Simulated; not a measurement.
# Collinear magnetic orders of Bi2Pt

Wanted: the moments of Bi2Pt and the energy of each order that was tried.

Program: an electronic-structure code. Level of theory: PBE; plane-wave spin-polarised DFT, collinear, PAW, self-consistent single point; PAW set soft_1. Results are calculated unless marked as measured.

### 1. Set-up

Symmetry: P31m, No. 157, trigonal system. Conventional cell: a = 6.620 Å, b = 6.620 Å, c = 6.347 Å, α = 90.00°, β = 90.00°, γ = 120.00°. Nearest to Bi lie 3 Pt at 2.74 Å. Nearest to Bi lie 3 Pt at 2.81 Å. Bi has 3 Pt at 2.83 to 2.85 Å nearest. Nearest to Pt lie 6 Bi at 2.74 to 2.85 Å and 2 Pt at 3.05 Å. Farther neighbours are not listed.

### 2. Start 1: ferro +++

The density is converged from the given moments; the state reached depends on that start.

All moments start parallel, the simplest order.

The input, input.yaml:

```yaml
crystal:
  lattice:
    - [6.6199725988, 0.0, 0.0]
    - [-3.3099862994, 5.7330644429, 0.0]
    - [0.0, 0.0, 6.34723732]
  atoms:
    - { symbol: Bi, position: [0.0, 0.0, 0.33119534] }
    - { symbol: Bi, position: [0.66666667, 0.33333333, 0.21280371] }
    - { symbol: Bi, position: [0.33333333, 0.66666667, 0.21280371] }
    - { symbol: Bi, position: [0.61254754, 0.0, 0.73392804] }
    - { symbol: Bi, position: [0.0, 0.61254754, 0.73392804] }
    - { symbol: Bi, position: [0.38745246, 0.38745246, 0.73392804] }
    - { symbol: Pt, position: [0.26570798, 0.0, 0.99990404], spin: 0.6 }
    - { symbol: Pt, position: [0.0, 0.26570798, 0.99990404], spin: 0.6 }
    - { symbol: Pt, position: [0.73429202, 0.73429202, 0.99990404], spin: 0.6 }
magnetization:
  spin_polarized: true
kpoints:
  mp_grid: { grid: [6, 6, 6] }
hamiltonian:
  xc: pbe
  pseudopotentials: { kind: paw, paw: { folder: soft_1 } }
scf:
  occupations: { method: fermi_dirac, width: 0.05 }
  lower_state_search: "off"
checkpoint:
  write: ground.run
  compress: false
  write_wavefunctions: false
  write_every: 100000
```

Launch:

```bash
> dft run input.yaml --threads 8 --pin off --max-ram 15360MiB --backend cpu --events-out ev --progress --plain --runs-dir out
```

Numbers of over 12 decimals in the logs are rounded to 6 here.

The program printed:

```text
Engine: dft, aarch64-unknown-linux-gnu
Pseudopotentials: kind: paw
Pseudopotential: Bi, paw, valence charge 15, recommended cutoff 420 eV (normal), soft_1/Bi.paw
Pseudopotential: Pt, paw, valence charge 18, recommended cutoff 420 eV (normal), soft_1/Pt.paw
Functional definition: PBE
  parameter kappa = 0.804
  parameter beta = 0.066725
  exchange = pbe_x(kappa = kappa, mu = beta*pi^2/3)
  correlation = pbe_c(beta = beta)
Crystal: 9 atoms, lattice volume = 240.895 Å³
Basis set: ecut = 420 eV, 4665 PW (Γ)
Bands: 88, of which v1, the nominal top of the filled ones, is band 72 counted from 1 (71 counted from 0)
Symmetry: 6 space group operations
Space group: P31m (ITA 157), of the structure as read, at distance tolerance 6.2e-5 Å
Magnetic group: BNS 157.53 (UNI 1283), of the structure as read, at distance tolerance 6.2e-5 Å
k-points: 34 of 216 (time reversal used)
Non-local potential: Bi, projectors of the file, l = 0: 2, l = 1: 2, l = 2: 2, l = 3: 1
Non-local potential: Pt, projectors of the file, l = 0: 3, l = 1: 2, l = 2: 2, l = 3: 1
PAW form: soft (Blöchl's): semilocal exchange-correlation on the pseudo side does not see the compensation charge
PAW one-centre angular grid: Bi, 590 points (default); XC on 64 Gauss nodes
PAW one-centre angular grid: Pt, 590 points (default); XC on 64 Gauss nodes
Initial density: superposition of atomic densities (chi_scale 0.1, normalization cell)
Starting moments: Σ|m| = 1.8 μB on 3 of 9 sites
Initial wavefunctions: pseudopotential atomic-orbital guess
Functional: x = pbe(κ = 0.804, μ = 0.219515), c = pbe(β = 0.066725)
iter 1 solved again at ethr=2.06e-3 eV; its pass at ethr=3.10e-3 eV (dr2=2.96e0 eV) is discarded
SCF iter   1: F=—  HF=-111972.123885 eV  |F-HF|=—  |Δ(HF+E_count)|=         —  Δρ=2.90e-2 (↑2.90e-2 ↓1.48e-2)  dr2=3.00e0  dr2_m=4.41e-1  M=0.147 μB ∫|m|=0.365 μB  β_m=0.30  ethr=2.06e-3  ⟨swp⟩=2.0  Hψ=29671  notcnv=0
preconditioner: auto → Kerker (q_TF=auto, 2.504 Å⁻¹)  [metal: Δε(μ)=0.026 eV  Ē_g=17.212 eV  σ=0.050 eV  W_gap=0.13  n_scr=70 (ndim 8)  ℏωp=26.2 eV  f_vac=0.000  D(μ)=3.59/eV (n_scr^D=20)]
spin=Collinear: Kerker preconditioning applied to the charge; magnetization (m = ρ↑ − ρ↓) channel mixes plain (no charge-response kernel on spin).
SCF iter   2: F=—  HF=-111971.755319 eV  |F-HF|=—  |Δ(HF+E_count)|=   3.69e-1  Δρ=1.83e-2 (↑1.83e-2 ↓1.20e-2)  dr2=1.39e0  dr2_m=2.43e-1  M=0.102 μB ∫|m|=0.269 μB  β_m=0.30  ethr=2.06e-3  ⟨swp⟩=2.0  Hψ=6689  notcnv=0
SCF iter   3: F=—  HF=-111971.592324 eV  |F-HF|=—  |Δ(HF+E_count)|=   1.63e-1  Δρ=1.05e-2 (↑8.52e-3 ↓1.05e-2)  dr2=7.81e-1  dr2_m=1.34e-1  M=0.071 μB ∫|m|=0.197 μB  β_m=0.30  ethr=9.66e-4  ⟨swp⟩=2.0  Hψ=8396  notcnv=0  defer=39
SCF iter   4: F=—  HF=-111971.476219 eV  |F-HF|=—  |Δ(HF+E_count)|=   1.16e-1  Δρ=7.29e-3 (↑7.29e-3 ↓4.35e-3)  dr2=6.13e-2  dr2_m=7.10e-2  M=0.053 μB ∫|m|=0.166 μB  β_m=0.30  ethr=5.42e-4  ⟨swp⟩=2.1  Hψ=7658  notcnv=0  defer=352
SCF iter   5: F=—  HF=-111971.479500 eV  |F-HF|=—  |Δ(HF+E_count)|=   3.28e-3  Δρ=4.59e-3 (↑4.59e-3 ↓4.17e-3)  dr2=2.18e-2  dr2_m=3.91e-2  M=0.037 μB ∫|m|=0.129 μB  β_m=0.30  ethr=4.26e-5  ⟨swp⟩=2.0  Hψ=7459  notcnv=0  defer=352
SCF iter   6: F=—  HF=-111971.484915 eV  |F-HF|=—  |Δ(HF+E_count)|=   5.42e-3  Δρ=3.21e-3 (↑3.10e-3 ↓3.21e-3)  dr2=2.55e-3  dr2_m=2.15e-2  M=0.026 μB ∫|m|=0.101 μB  β_m=0.30  ethr=1.51e-5  ⟨swp⟩=2.2  Hψ=9755  notcnv=0  defer=352
SCF iter   7: F=—  HF=-111971.487615 eV  |F-HF|=—  |Δ(HF+E_count)|=   2.70e-3  Δρ=2.41e-3 (↑2.27e-3 ↓2.41e-3)  dr2=8.92e-4  dr2_m=1.19e-2  M=0.018 μB ∫|m|=0.079 μB  β_m=0.30  ethr=1.77e-6  ⟨swp⟩=2.1  Hψ=7475  notcnv=0  defer=352
SCF iter   8: F=—  HF=-111971.489560 eV  |F-HF|=—  |Δ(HF+E_count)|=   1.94e-3  Δρ=1.76e-3 (↑1.71e-3 ↓1.76e-3)  dr2=1.09e-4  dr2_m=6.59e-3  M=0.013 μB ∫|m|=0.062 μB  β_m=0.30  ethr=6.20e-7  ⟨swp⟩=2.0  Hψ=9696  notcnv=0  defer=352
Mixer restart at iter 8: flushing history
spin-set hold released at iteration 8 (site moments contracting): the magnetisation degrees of freedom join the quasi-Newton model from the next iteration; the mixer history was flushed
SCF iter   9: F=—  HF=-111971.490464 eV  |F-HF|=—  |Δ(HF+E_count)|=   9.04e-4  Δρ=1.31e-3 (↑1.27e-3 ↓1.31e-3)  dr2=6.53e-5  dr2_m=3.67e-3  M=0.009 μB ∫|m|=0.049 μB  β_m=0.65  ethr=7.59e-8  ⟨swp⟩=2.0  Hψ=7241  notcnv=0  defer=352
SCF iter  10: F=—  HF=-111971.491520 eV  |F-HF|=—  |Δ(HF+E_count)|=   1.06e-3  Δρ=5.16e-5 (↑5.16e-5 ↓4.72e-5)  dr2=6.93e-6  dr2_m=4.63e-6  M=-0.001 μB ∫|m|=0.006 μB  β_m=0.82  ethr=4.53e-8  ⟨swp⟩=2.9  Hψ=11119  notcnv=0  defer=352
SCF iter  11: F=—  HF=-111971.491528 eV  |F-HF|=—  |Δ(HF+E_count)|=   8.55e-6  Δρ=2.00e-5 (↑1.80e-5 ↓2.00e-5)  dr2=3.24e-6  dr2_m=5.43e-7  M=-0.000 μB ∫|m|=0.002 μB  β_m=0.91  ethr=4.81e-9  ⟨swp⟩=2.0  Hψ=7765  notcnv=0  defer=352
SCF iter  12: F=—  HF=-111971.491530 eV  |F-HF|=—  |Δ(HF+E_count)|=   1.68e-6  Δρ=7.27e-6 (↑6.99e-6 ↓7.27e-6)  dr2=9.70e-7  dr2_m=1.66e-9  M=-0.000 μB ∫|m|=0.000 μB  β_m=0.93  ethr=2.25e-9  ⟨swp⟩=2.0  Hψ=7604  notcnv=0  defer=352
SCF iter  13: F=—  HF=-111971.491530 eV  |F-HF|=—  |Δ(HF+E_count)|=   4.22e-8  Δρ=5.53e-6 (↑5.53e-6 ↓3.31e-6)  dr2=4.44e-7  dr2_m=9.69e-9  M=0.000 μB ∫|m|=0.000 μB  β_m=0.96  ethr=6.73e-10  ⟨swp⟩=2.0  Hψ=7242  notcnv=0  defer=352
iter 14 did not close the SCF: its close was put off for a magnetic moment that had not settled (scf_convergence_deferred on its scf_iter line)
SCF iter  14: F=-111971.491530 eV  HF=-111971.491530 eV  |F-HF|=1.47e-8  |Δ(HF+E_count)|=   1.54e-9  Δρ=1.38e-6 (↑1.38e-6 ↓1.25e-6)  dr2=2.57e-8  dr2_m=1.86e-9  M=0.000 μB ∫|m|=0.000 μB  β_m=0.91  ethr=6.94e-11  ⟨swp⟩=1.1  Hψ=13375  notcnv=0
SCF iter  15: F=-111971.491530 eV  HF=-111971.491530 eV  |F-HF|=1.03e-9  |Δ(HF+E_count)|=  9.60e-10  Δρ=3.16e-7 (↑2.70e-7 ↓3.16e-7)  dr2=1.94e-9  dr2_m=6.63e-11  M=0.000 μB ∫|m|=0.000 μB  ethr=1.79e-11  ⟨swp⟩=1.0  Hψ=15763  notcnv=0
WARN: the starting moments were not kept: the SCF closed with an absolute magnetisation of 2.6e-5 μB, where they sum to 1.8 μB in size (3 sites). That is at most 0.1 of that sum. Measured as dr2_m measures the in/out step, that magnetisation stands 1.5e-11 eV from none, at or under the dr2_threshold of 1.0e-7 eV: it is no larger than a step whose dr2_m would equal this threshold. The system may hold no moment; this S [...]
SCF 1 converged in 15 iterations: F = -111971.491530 eV  dr2 = 1.94e-9
  greatest PAW one-centre occupation: 1.000 electrons in one spin orbital (limit 2), on the Pt atom at site 7 (counted from 0), in its partial waves of l = 0
SCF converged after 15 iterations
Magnetization: 0.0000 μB (72.0000 up, 72.0000 down)
Absolute magnetization: 0.0000 μB (∫|ρ↑−ρ↓|, with the PAW one-centre terms)
Spin contamination: 0.0000 ħ² per cell (⟨S²⟩ above its minimum at these occupations)
Per-site moments (μB) at R_I (Å): [(-5.123387993060856e-7, 1.130860), (1.6291449068103067e-6, 1.158215), (1.6291449068010154e-6, 1.158215), (4.9837471791209154e-8, 1.167547), (4.983747150826884e-8, 1.167547), (4.983747182171006e-8, 1.167547), (-1.3650597710111765e-6, 1.130860), (-1.3650597709799217e-6, 1.130860), (-1.3650597710818714e-6, 1.130860)]
Free energy (F): -111971.491530 eV
Harris-Foulkes:  -111971.491530 eV  (|F-HF|=1.03e-9)
Internal energy: -111971.460361 eV  (E = F + TS)
E sigma→0 (E₀):  -111971.475946 eV
Entropy (-TS):   -0.031169 eV (-3.463 meV/atom)
Fermi energy:    13.316935 eV
--- Per-component energies (eV) ---
  E_band       = -1283.785707
  E_kinetic    = 3319.573329
  E_local      = -15647.308015  (includes V_loc(G=0)·N_el)
  E_nonlocal   = 3061.222450
  E_hartree    = 6153.915969
  E_xc         = -1607.074482
  E_vxc        = -1601.594100  (∫ρ·V_xc dr)
  E_paw        = -92433.837608  (= ΣΔE_a)
  E_vpaw       = -2723.512588  (= ΣTr[D̂ρ^β])
  E_aug_tail   = 0.004601  (compensation charges beyond the density's cutoff)
  E_ewald      = -14817.956605
  E_smearing   = -0.031169  (= −TS)
  E_closure    = 0.000000  (closes the sum)
  Σ components = -111971.491530   (vs F -111971.491530, Δ=0.00e0)
```

The job ended after 40 s (8 threads of Arm Neoverse N1, shared host; peak memory 1.6 GiB; 5.1 min of CPU time).

In the SCF lines HF is the Harris–Foulkes energy and dr2 the Hartree energy of the density residual, in eV; the loop may stop once dr2 is under the threshold and the program's other checks hold. Hψ counts applications of the Hamiltonian.

The site moment vanishes on all atoms.

The run ends non-magnetic by the rule used here (no moment over 0.15 μB; the largest is 0.000).

### 3. Run 2 (ferri ++−)

Now an order with opposed moments, at the same cutoff and smearing.

input.yaml: that of step 2 with these lines changed.

```diff
@@ -14,3 +14,3 @@
     - { symbol: Pt, position: [0.0, 0.26570798, 0.99990404], spin: 0.6 }
-    - { symbol: Pt, position: [0.73429202, 0.73429202, 0.99990404], spin: 0.6 }
+    - { symbol: Pt, position: [0.73429202, 0.73429202, 0.99990404], spin: -0.6 }
 magnetization:
```

The program printed:

```text
[...]
Crystal: 9 atoms, lattice volume = 240.895 Å³
Basis set: ecut = 420 eV, 4665 PW (Γ)
Bands: 88, of which v1, the nominal top of the filled ones, is band 72 counted from 1 (71 counted from 0)
Symmetry: 2 space group operations
[...]
k-points: 68 of 216 (time reversal used)
[...]
Starting moments: Σ|m| = 1.8 μB on 3 of 9 sites
[...]
SCF iter  15: F=-111971.491530 eV  HF=-111971.491530 eV  |F-HF|=2.43e-9  |Δ(HF+E_count)|=   1.28e-9  Δρ=5.34e-7 (↑3.70e-7 ↓5.34e-7)  dr2=3.71e-9  dr2_m=8.42e-11  M=0.000 μB ∫|m|=0.000 μB  ethr=2.20e-11  ⟨swp⟩=1.0  Hψ=32063  notcnv=0
[...]
SCF 1 converged in 15 iterations: F = -111971.491530 eV  dr2 = 3.71e-9
[...]
SCF converged after 15 iterations
Magnetization: 0.0000 μB (72.0000 up, 72.0000 down)
Absolute magnetization: 0.0000 μB (∫|ρ↑−ρ↓|, with the PAW one-centre terms)
[...]
Per-site moments (μB) at R_I (Å): [(-1.3836158531169077e-7, 1.130860), (7.359969118795974e-7, 1.158215), (7.359969119279174e-7, 1.158215), (-1.1025419896921575e-7, 1.167547), (-1.1025419914045169e-7, 1.167547), (5.252225433238267e-7, 1.167547), (-2.0862526625865066e-6, 1.130860), (-2.086252662448118e-6, 1.130860), (1.117772228250989e-6, 1.130860)]
Free energy (F): -111971.491530 eV
[...]
Internal energy: -111971.460361 eV  (E = F + TS)
E sigma→0 (E₀):  -111971.475946 eV
Entropy (-TS):   -0.031169 eV (-3.463 meV/atom)
Fermi energy:    13.316935 eV
[...]
```

The job ended after 81 s (8 threads; peak memory 2.3 GiB).

The site moment vanishes on all atoms.

The run ends non-magnetic by the rule used here (no moment over 0.15 μB; the largest is 0.000).

### 4. Summary of results

| Property | Result |
| --- | --- |
| lowest state found | non-magnetic |
| starts that kept a moment | 0 of 2 |

**Reading.** None of the 2 starts keeps a moment, so these runs find no magnetism at this level; orders in larger cells may still exist. The runs' energies spread over under 0.001 meV an atom.

To bear in mind: Only free energies at a smearing of 0.05 eV are compared; with states at the Fermi level the differences shift at zero width. Only the starts of this study were tried, which is no proof of the ground state: further patterns and wavevectors are not in the ranking. The cell is a computed entry of a database, at its computed volume; whether it is the phase that this substance takes at low temperature was not checked, so the results belong to this structure alone. The program's own search for lower states was off in the run that this rests on.

[Logs and program files are shortened in this print: banners, set-up blocks, solver, clock and traceback lines can be left out without a mark of their own.]

[Logs are printed without paths, hosts, clocks, repeated set-up lines and the standing remarks that a program may print on its own settings, such as how far it seeks lower states.]

[Hosts, paths, dates, database ids (printed as entryN), source tags and the programs' standing remarks are cut or masked in the printed files.]

[Where a cell is said to come from a database of computed structures, the database is the Materials Project.]
